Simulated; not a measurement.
Records of electronic-structure calculations.

### Relaxing CsCl-type MgTl, displaced supercell (54 atoms)

The cell holds 54 atoms: 27 Mg and 27 Tl. Cell: a = 10.884 Å, b = 10.884 Å, c = 10.884 Å, α = 90.0°, β = 90.0°, γ = 90.0°. It derives from MgTl (CsCl-type), repeated 3×3×3. CsCl-type MgTl (a = 3.628 A), 3 x 3 x 3 conventional cells; every coordinate displaced by a Gaussian of 0.05 A; then relaxed.

| Item | Value |
| --- | --- |
| method | Kohn-Sham DFT, PBE, PAW (set soft_2), plane waves |
| program | unnamed code |
| settings of one run | cutoff 420 eV, 2×2×2 k-mesh, Methfessel-Paxton occupations, smearing width 0.15 eV, threads 4, repeats 1×1×1 |
| cost | 3 runs, 12 min in all on 4 threads of Arm Neoverse N1, shared host (the runs of this entry) |
| notes | The database entry behind the starting cell differs from later determinations by our own check (0.1 to 0.3 % short, probably kX units). The program’s warnings: slots ram shed. 14 levels are partly filled, by over 2 % (on the run’s k-points), as in a metal. The electron count is odd and the run has no spin polarisation. No spin–orbit coupling is included, so levels derived from the heavy atoms are approximate. |
| energy change in the relaxation | -8.002 meV/atom |
| r.m.s. displacement | 0.075 Å |
| largest displacement | 0.155 Å |
| free energy per atom | -6684.0131 eV/atom |
| density | 7.952 g/cm³ |
| pressure | 2.334 GPa |
| r.m.s. force component | 0.00154 eV/Å |
| wall time of the 3 DFT runs | 12 min |

Relaxation lowers the energy by 8.00 meV/atom and moves atoms by 0.075 Å r.m.s.; the r.m.s. force component goes from 0.15 to 0.0015 eV/Å. By the final cutoffs no bond was broken or made. The r.m.s. move is of the size of the random displacements put into the start (0.087 Å r.m.s. in three dimensions). From the first step to the last the energy fell by 0.432 eV, and the largest move was 0.16 Å (Tl36).

[Hosts, paths, dates, database ids (printed as entryN), source tags and the programs' standing remarks are cut or masked in the printed files.]
